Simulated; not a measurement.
## GaP: B_T against temperature, fitted and tested on a withheld row

System: GaP, 1 Ga and 1 P in the cell, space group F-43m. Cell as run: a = 3.851, b = 3.851, c = 3.851 Å, angles 60.0, 60.0, 60.0°, 2 atoms. From the study “GaP (F-43m): thermal expansion from first principles”.

Method: DFT PBE+D3(BJ), scalar-relativistic, plane waves, PAW. Settings shared by all rows: cutoff 487.2 eV, 8×8×8 k-mesh, fixed occupations, menu sort level, 4×4×4 q-mesh. The program's warnings: phonon interpolation lacks quadrupole term and thermal expansion settings.

Quasi-harmonic; a, b, c are the run's own cell vectors.

Computed values, one withheld:

```
temperature (K)  B_T (GPa)
              0      82.62
             50      82.58
            100      82.38
            150      82.04
            200      81.62
            250      81.16
         298.15      80.70
            300      80.68
            350      80.20
            400      79.70
            450      79.21
            500      78.71
            550      78.21
            600      77.70
            650      77.20
            700      76.70
            750      76.19
            800          ?
```

**Question.** Choose a law, fit it, and give the withheld B_T (temperature = 800 K).

**Law.** Once most modes are excited, both the growth of the volume and the vibrations' own part of the curvature go almost in proportion to T, so B_T is close to a straight line. Only rows from 300 K up are used. In symbols, B_T = c0 + c1 τ, τ = T/100 K, with B_T in GPa.

**Fit.** Least squares on 10 rows: the means are 5.25 for τ and 78.45 for the value; the sums about the means are Sxx = 20.625 and Sxy = -20.61. So c1 = Sxy/Sxx = -0.99927 and c0 = 78.45 − c1 × 5.25 = 83.6962.

```
temperature (K)    τ  computed     fit  computed − fit
            300    3     80.68  80.698          -0.018
            350  3.5     80.20  80.199           0.001
            400    4     79.70  79.699           0.001
            450  4.5     79.21  79.199           0.011
            500    5     78.71  78.700           0.010
            550  5.5     78.21  78.200           0.010
            600    6     77.70  77.701          -0.001
            650  6.5     77.20  77.201          -0.001
            700    7     76.70  76.701          -0.001
            750  7.5     76.19  76.202          -0.012
```

The modulus falls by 0.999 GPa for each 100 K, 1.2 % of its value at 300 K.

**Prediction.** At temperature = 800 K, τ = 8, so the law predicts 75.702 GPa. The computed value is 75.69 GPa, 0.012 below the prediction (under 0.1 % of it). The row lies beyond the fitted rows, so this is an extrapolation. The miss is 1.4 times the rms residual of the fit, 0.009.

Cost of the run (DFPT phonons and thermal expansion, PBE+D3(BJ), GaP, 2 atoms, k-mesh 8×8×8, cutoff 487.2 eV, q-mesh 4×4×4): 8.3 min of wall time on 4 threads of Arm Neoverse V1, shared host.

[Logs are printed without paths, hosts, clocks, repeated set-up lines and the standing remarks that a program may print on its own settings, such as how far it seeks lower states.]

[Hosts, paths, dates, database ids (printed as entryN), source tags and the programs' standing remarks are cut or masked in the printed files.]

[A step with changed settings may run another functional than the one named; its input shows which.]

[Pressures of single members of a volume series are the stress at the run's cutoff; with an incomplete basis they can lie off −dE/dV of the same runs, and they are not shown converged.]
